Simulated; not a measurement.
# SrO (Fm-3m): F_O, q = 0, part 2 of 2

How does the lattice of SrO (Fm-3m) respond to F_O at charge 0, and which states lie at the filling edge? The model is a cell of 54 host atoms with 1 O taken out and 1 F put in.

Plane-wave PAW DFT, r2SCAN; relaxation and single points of a defect supercell.

So far: Starting point; Relaxation, r2SCAN.

### Step 2. Relaxation, r2SCAN (continued)

Level of this step: plane-wave PAW DFT, r2SCAN; relaxation of all atoms of a defect supercell; PAW set soft_1.

Step by step:

| step | energy less that of the first step (eV) | largest force component (eV/Å) |
| --- | --- | --- |
| 1 | 0.0000 | 1.2411 |
| 2 | -0.2938 | 0.8768 |
| 3 | -0.6270 | 0.0735 |
| 4 | -0.6252 | 0.1130 |
| 5 | -0.6303 | 0.0135 |
| 6 | -0.6305 | 0.0112 |
| 7 | -0.6307 | 0.0075 |
| 8 | -0.6309 | 0.0086 |
| 9 | -0.6310 | 0.0132 |

Relaxation step 4 was tried and not accepted.

The atoms that moved most (Å, from the sites as typed, ahead of the random displacement, the mean shift of all atoms taken out):

| atom | dx | dy | dz | length |
| --- | --- | --- | --- | --- |
| Sr33 | 0.097 | -0.005 | 0.000 | 0.097 |
| Sr43 | -0.097 | -0.002 | 0.007 | 0.097 |
| Sr27 | -0.001 | 0.004 | -0.092 | 0.092 |
| Sr49 | -0.007 | 0.004 | 0.091 | 0.091 |
| Sr31 | 0.004 | -0.090 | -0.004 | 0.090 |
| Sr45 | 0.003 | 0.089 | -0.003 | 0.089 |
| O50 | 0.030 | 0.019 | -0.003 | 0.036 |
| O16 | 0.005 | -0.020 | -0.028 | 0.035 |

The largest force component ends at 0.0132 eV/Å, within the tolerance of 0.02 eV/Å. The energy fell by 0.63 eV, counted from the randomly displaced start.

Neighbours of F52 at the end:

| atom | distance (Å) |
| --- | --- |
| Sr45 | 2.667 |
| Sr27 | 2.671 |
| Sr31 | 2.671 |
| Sr49 | 2.673 |
| Sr43 | 2.677 |
| Sr33 | 2.677 |
| O48 | 3.613 |
| O54 | 3.614 |
| O16 | 3.615 |
| O50 | 3.615 |
| O46 | 3.616 |
| O10 | 3.616 |
| O38 | 3.616 |
| O34 | 3.616 |
| O40 | 3.619 |
| O22 | 3.620 |

### Step 3. Single point

The relaxed structure is kept and the sampling changed to a 2×2×2 shifted mesh. This run also reports how far each state near the gap is spread, and the spin density at the nuclei.

The sampling is now a 2×2×2 shifted mesh.

q0_M1.point/input.yaml

```yaml
crystal:
  checkpoint: "../q0_M1.relax.run"
  host: checkpoint
basis:
  ecutwfc: 500
  xc_grid: 2
hamiltonian:
  xc: r2scan
  pseudopotentials: { kind: paw, paw: { folder: soft_1 } }
kpoints:
  mp_grid: { grid: [2, 2, 2], shift: [0.5, 0.5, 0.5] }
magnetization:
  spin_polarized: true
  initial_magnetization: 1
  spin_locking: { lock_magnetization: hard }
scf:
  occupations: { method: fermi_dirac, width: 0.01 }
  max_iter: 60
output:
  forces: true
  eigenvalues: true
  charged_corrections:
    epsilon: 3.86
    static_epsilon: 21.43
    defect_position: [0.666667, 0.666667, 0.333333]
  eigenstates: { localisation: true }
  populations: true
  efg: {}
checkpoint:
  read: "../q0_M1.relax.run"
  write: "../q0_M1.point.run"
  compress: false
  write_wavefunctions: false
  write_every: 100000
```

Started as:

```console
$ dft run input.yaml --threads 4 --pin off --max-ram 15073MiB --backend cpu --events-out ev --progress --plain --runs-dir out
```

Numbers of over 12 decimals in the logs are rounded to 6 here.

The program printed:

```text
[...]
crystal.checkpoint: the structure is that of <dir>, a `relax` run, at its step 9: its result, under r2scan at a charge of 0 e; 54 atoms read, 0 with a starting moment; crystal.structure_sha256 for this input is
Sr: output.efg is read without spin–orbit coupling, which moves field gradients at and beside such atoms by some per cent and up to a factor of two; PAW files take it under magnetization.noncollinear and magnetization.spin_orbit
[...]
Crystal: 54 atoms, lattice volume = 927.516 Å³
Basis set: ecut = 500 eV, 23505 PW (Γ), exchange–correlation on 160×160×160 points (8 copies of the dense FFT grid, shifted against one another)
Bands: 271, of which v1, the nominal top of the filled ones, is band 217 counted from 1 (216 counted from 0)
Symmetry: 1 space group operations
[...]
k-points: 4 of 8 (time reversal used)
[...]
Stability of the state it starts from, as read at its close in the collinear treatment: not read, because the mixer in use, unlike msr1, does not test its closes by its own steps (another_mixer); its run was given moments
Starting moments: Σ|m| = 1 μB on 54 of 54 sites; this step starts from the density that it was given
[...]
SCF iter  10: F=-111671.089391 eV  HF=-111671.089391 eV  |F-HF|=2.60e-9  |Δ(HF+E_count)|=   2.99e-8  Δρ=6.92e-7 (↑6.92e-7 ↓6.87e-7)  dr2=7.63e-9  dr2_τ=2.39e-10  dr2_m=3.64e-11  M=1.000 μB ∫|m|=1.144 μB  ethr=9.11e-12  ⟨swp⟩=3.6  Hψ=5849  notcnv=0
SCF 1 converged in 10 iterations: F = -111671.089391 eV  dr2 = 7.63e-9
[...]
this state was not tested for a lower state beside it, because the mixer in use, unlike msr1, does not test its closes by its own steps (another_mixer; see scf.mixing.algorithm and scf.lower_state_search)
SCF converged after 10 iterations
Magnetization: 1.0000 μB (217.0000 up, 216.0000 down)
Absolute magnetization: 1.1382 μB (∫|ρ↑−ρ↓|, with the PAW one-centre terms)
[...]
Per-site moments (μB) at R_I (Å): [(0.00987366, 1.061755), (-0.00130099, 1.024389), (0.00989416, 1.062666), [... 51 left out ...]
Free energy (F): -111671.089391 eV
[...]
Internal energy: -111671.086644 eV  (E = F + TS)
E sigma→0 (E₀):  -111671.088017 eV
Entropy (-TS):   -0.002747 eV (-0.051 meV/atom)
Fermi energy:    11.653618 (↑ 11.757852, ↓ 9.508745) eV
[...]
--- Forces (eV/Å), atoms counted from 1 ---
  atom   1  Sr     0.01641060    -0.03802195     0.02381731
  atom   2  O     -0.00906730     0.02428407    -0.01588085
  [... 13 atoms left out ...]
  atom  16  O     -0.03307067    -0.01088942     0.04300421
  [... 10 atoms left out ...]
  atom  27  Sr     0.01310837    -0.03664348     0.02493345
  [... 3 atoms left out ...]
  atom  31  Sr    -0.04429205     0.01613390     0.04339045
  [... 1 atom left out ...]
  atom  33  Sr    -0.05741285     0.04988653    -0.01081027
  [... 4 atoms left out ...]
  atom  38  O     -0.01047788    -0.01502227     0.02021386
  [... 4 atoms left out ...]
  atom  43  Sr     0.05812084     0.02809434    -0.06581565
  [... 1 atom left out ...]
  atom  45  Sr    -0.02784567    -0.01040470     0.03453311
  [... 3 atoms left out ...]
  atom  49  Sr     0.06571215    -0.04355824    -0.02210023
  [... 2 atoms left out ...]
  atom  52  F      0.00200188    -0.00483181     0.00222953
  [... 1 atom left out ...]
  atom  54  O      0.00071476     0.02796263    -0.02302624
  max |Σ_I F_I| component: 5.53e-3 eV/Å
--- PAW observables at the nuclei: V_zz in 10²¹ V/m², potentials from the cell's mean, atoms counted from 1 ---
  [... 30 lines on atoms farther from the defect left out ...]
  atom  16  O  V_zz =    +0.414345   η = 0.2818   by run symmetry: allowed
            electrostatic potential = -625.916607 V   contact ρ = 2155.783667 e/Å³   contact ρ_s (e/Å³): all electrons -0.009949, valence -0.015071
  [... 20 lines on atoms farther from the defect left out ...]
  atom  27  Sr V_zz =    +6.027914   η = 0.0285   by run symmetry: allowed
[...]
atom  31  Sr V_zz =    +6.084999   η = 0.0386   by run symmetry: allowed
[...]
atom  33  Sr V_zz =    +5.982373   η = 0.0444   by run symmetry: allowed
[...]
atom  38  O  V_zz =    +0.439881   η = 0.1877   by run symmetry: allowed
[...]
atom  43  Sr V_zz =    +5.962073   η = 0.0047   by run symmetry: allowed
[...]
atom  45  Sr V_zz =    +6.060045   η = 0.0251   by run symmetry: allowed
[...]
atom  49  Sr V_zz =    +6.080032   η = 0.0153   by run symmetry: allowed
[...]
atom  52  F  V_zz =    +0.045766   η = 0.4250   by run symmetry: allowed
[...]
atom  54  O  V_zz =    +0.411244   η = 0.3224   by run symmetry: allowed
[...]
--- Band table (eV; the first three rows and the last of 8) ---
[...]
[... further k-points left out ...]
--- Löwdin populations: 54 sites ---
  site symbol       q [e]    m [muB]
     0     Sr      8.3310     0.0010
     1      O      7.3733    -0.0023
  [... 13 atoms left out ...]
    15      O      7.3739    -0.0021
  [... 10 atoms left out ...]
    26     Sr      8.3161     0.0009
  [... 3 atoms left out ...]
    30     Sr      8.3160     0.0009
  [... 1 atom left out ...]
    32     Sr      8.3165     0.0009
  [... 4 atoms left out ...]
    37      O      7.3727    -0.0021
  [... 4 atoms left out ...]
    42     Sr      8.3165     0.0009
  [... 1 atom left out ...]
    44     Sr      8.3160     0.0009
  [... 3 atoms left out ...]
    48     Sr      8.3162     0.0009
  [... 2 atoms left out ...]
    51      F      7.7800    -0.0003
  [... 1 atom left out ...]
    53      O      7.3734    -0.0021
  spilling = 0.019983 (of n_electrons = 433.000000)
```

Wall time 5 min (4 threads of Arm Neoverse V2, shared host); peak memory 6.5 GiB; 18 min of CPU time.

Under r2SCAN at a 2×2×2 shifted mesh the largest force component on this structure is 0.07 eV/Å.

From eigenstates.tsv, first k-point; energies on the run's zero. The participation number counts the atoms that a state is spread over, of 54; bands count from 0.

| spin | band | energy (eV) | occupation | participation | largest share on | share |
| --- | --- | --- | --- | --- | --- | --- |
| down | 210 | 7.361 | 1.00 | 21.1 | O26 | 0.07 |
| down | 211 | 7.376 | 1.00 | 19.4 | O6 | 0.09 |
| down | 212 | 7.379 | 1.00 | 19.9 | O18 | 0.10 |
| down | 213 | 7.383 | 1.00 | 18.2 | O6 | 0.09 |
| down | 214 | 7.457 | 1.00 | 21.1 | O28 | 0.07 |
| down | 215 | 7.459 | 1.00 | 20.8 | O6 | 0.07 |
| down | 216 | 11.794 | 0.00 | 49.1 | Sr13 | 0.03 |
| down | 217 | 11.814 | 0.00 | 49.3 | Sr37 | 0.03 |
| down | 218 | 11.834 | 0.00 | 49.1 | Sr5 | 0.03 |
| down | 219 | 12.281 | 0.00 | 48.9 | Sr13 | 0.03 |
| down | 220 | 12.296 | 0.00 | 48.9 | Sr21 | 0.03 |
| up | 211 | 7.377 | 1.00 | 19.4 | O6 | 0.09 |
| up | 212 | 7.380 | 1.00 | 19.9 | O18 | 0.10 |
| up | 213 | 7.384 | 1.00 | 18.2 | O6 | 0.09 |
| up | 214 | 7.459 | 1.00 | 21.2 | O28 | 0.07 |
| up | 215 | 7.461 | 1.00 | 20.8 | O6 | 0.07 |
| up | 216 | 11.744 | 0.79 | 49.1 | Sr13 | 0.03 |
| up | 217 | 11.773 | 0.18 | 49.3 | Sr37 | 0.03 |
| up | 218 | 11.795 | 0.02 | 49.1 | Sr5 | 0.03 |
| up | 219 | 12.232 | 0.00 | 48.9 | Sr13 | 0.03 |
| up | 220 | 12.255 | 0.00 | 48.9 | Sr21 | 0.03 |
| up | 221 | 12.274 | 0.00 | 47.6 | F52 | 0.06 |

Valence electrons by atom (Löwdin), nearest atoms first, with the excess over far atoms of the same element, which can also hold differences between inequivalent host sites (the log counts sites from 0):

| atom | distance from the centre (Å) | electrons | excess |
| --- | --- | --- | --- |
| F52 | 0.00 | 7.780 | - |
| Sr45 | 2.67 | 8.316 | -0.015 |
| Sr49 | 2.67 | 8.316 | -0.015 |
| Sr31 | 2.67 | 8.316 | -0.015 |
| Sr27 | 2.67 | 8.316 | -0.015 |
| Sr33 | 2.67 | 8.317 | -0.014 |
| Sr43 | 2.68 | 8.316 | -0.014 |
| O54 | 3.61 | 7.373 | 0.000 |

The atoms' spheres hold 0.23 of the 1 μB, none over 0.02 μB.

Isotropic hyperfine couplings from the contact spin densities (Fermi contact term with core polarisation, no dipolar part), the largest:

| atom | isotope | distance from the centre (Å) | contact spin density (e/Å³) | A (MHz) |
| --- | --- | --- | --- | --- |
| Sr5 | 87Sr | 7.74 | -0.0802 | 2.3 |
| Sr13 | 87Sr | 5.76 | -0.0793 | 2.3 |
| Sr47 | 87Sr | 5.77 | -0.0792 | 2.3 |
| Sr21 | 87Sr | 5.76 | -0.0789 | 2.3 |
| Sr33 | 87Sr | 2.67 | -0.0770 | 2.2 |
| Sr43 | 87Sr | 2.68 | -0.0770 | 2.2 |
| Sr49 | 87Sr | 2.67 | -0.0762 | 2.2 |
| Sr27 | 87Sr | 2.67 | -0.0760 | 2.2 |
| Sr31 | 87Sr | 2.67 | -0.0759 | 2.2 |
| Sr45 | 87Sr | 2.67 | -0.0757 | 2.2 |

From the caveats of place-levels on the r2SCAN run of this state at a 2×2×2 shifted mesh, each cut to its opening words:

- charge 0 (1 μB): a band-filling correction moves a carrier to the host's band edge, which changes its energy by -0.129 eV
- charge 0 (1 μB): its alignment with the host at atomic sites is doubtful: the cell is too small to show whether the defect's potential has decayed: take a larger one
- charge 0 (1 μB): its moments are held at its close (magnetization.spin_locking), by a field of 0.098 eV a Bohr magneton, and its energy and levels are of the state that this [...]
- charge 0 (1 μB): flagged: stability check not made

### Step 4. What came out

| Property | Result |
| --- | --- |
| charge | 0 |
| total moment | 1.00 μB, locked in the input |
| energy gained in the first finished relaxation of this state as set up | 0.63 eV, from the randomly displaced start |
| largest displacement from the ideal sites | 0.10 Å |
| neighbours of F52 | Sr 2.67, Sr 2.67, Sr 2.67, Sr 2.67, Sr 2.68, Sr 2.68 Å |
| move of F52 off its site | 0.00 Å |
| states at the filling edge | filled in part |

**Reading.** At charge 0 the cell relaxes by 0.63 eV from its start (a figure that depends in part on that start) in its first finished relaxation; after the last one (r2SCAN) atoms stand up to 0.10 Å from the ideal sites. place-levels (r2SCAN) holds charge 0 at 1 μB, and puts (+1/0) at 3.83 eV (with band filling) and (0/−1) at 3.85 eV (with band filling) above the valence top, with a gap of 3.80 eV. The energy fell by 0.631 eV from the randomly displaced start; against the sites as typed, Sr33 ends farthest off, by 0.10 Å, once the mean shift is taken out. Under r2SCAN at a 2×2×2 shifted mesh, some levels at the filling edge are filled in part, under a smearing of 0.01 eV. Under r2SCAN at a 2×2×2 shifted mesh, the place-levels run that reads this state adds a band-filling term of -0.13 eV, which it does where it finds carriers beyond a band edge of the host. Under r2SCAN the spin or a carrier reads as spread out; as far as it is, those hyperfine couplings shrink as the cell grows and aren't those of a centre alone. Limits: r2SCAN makes the gap too small and tends to spread out bound carriers.

[Logs are printed without paths, hosts, clocks, repeated set-up lines and the standing remarks that a program may print on its own settings, such as how far it seeks lower states.]

[Hosts, paths, dates, database ids (printed as entryN), source tags and the programs' standing remarks are cut or masked in the printed files.]

[A defect's name tells the site on which it was built; relaxed atoms can leave that site.]

[For some hosts the program warned that the k-mesh of the response run may be too coarse for force constants and the static dielectric constant; such warnings are not shown here.]
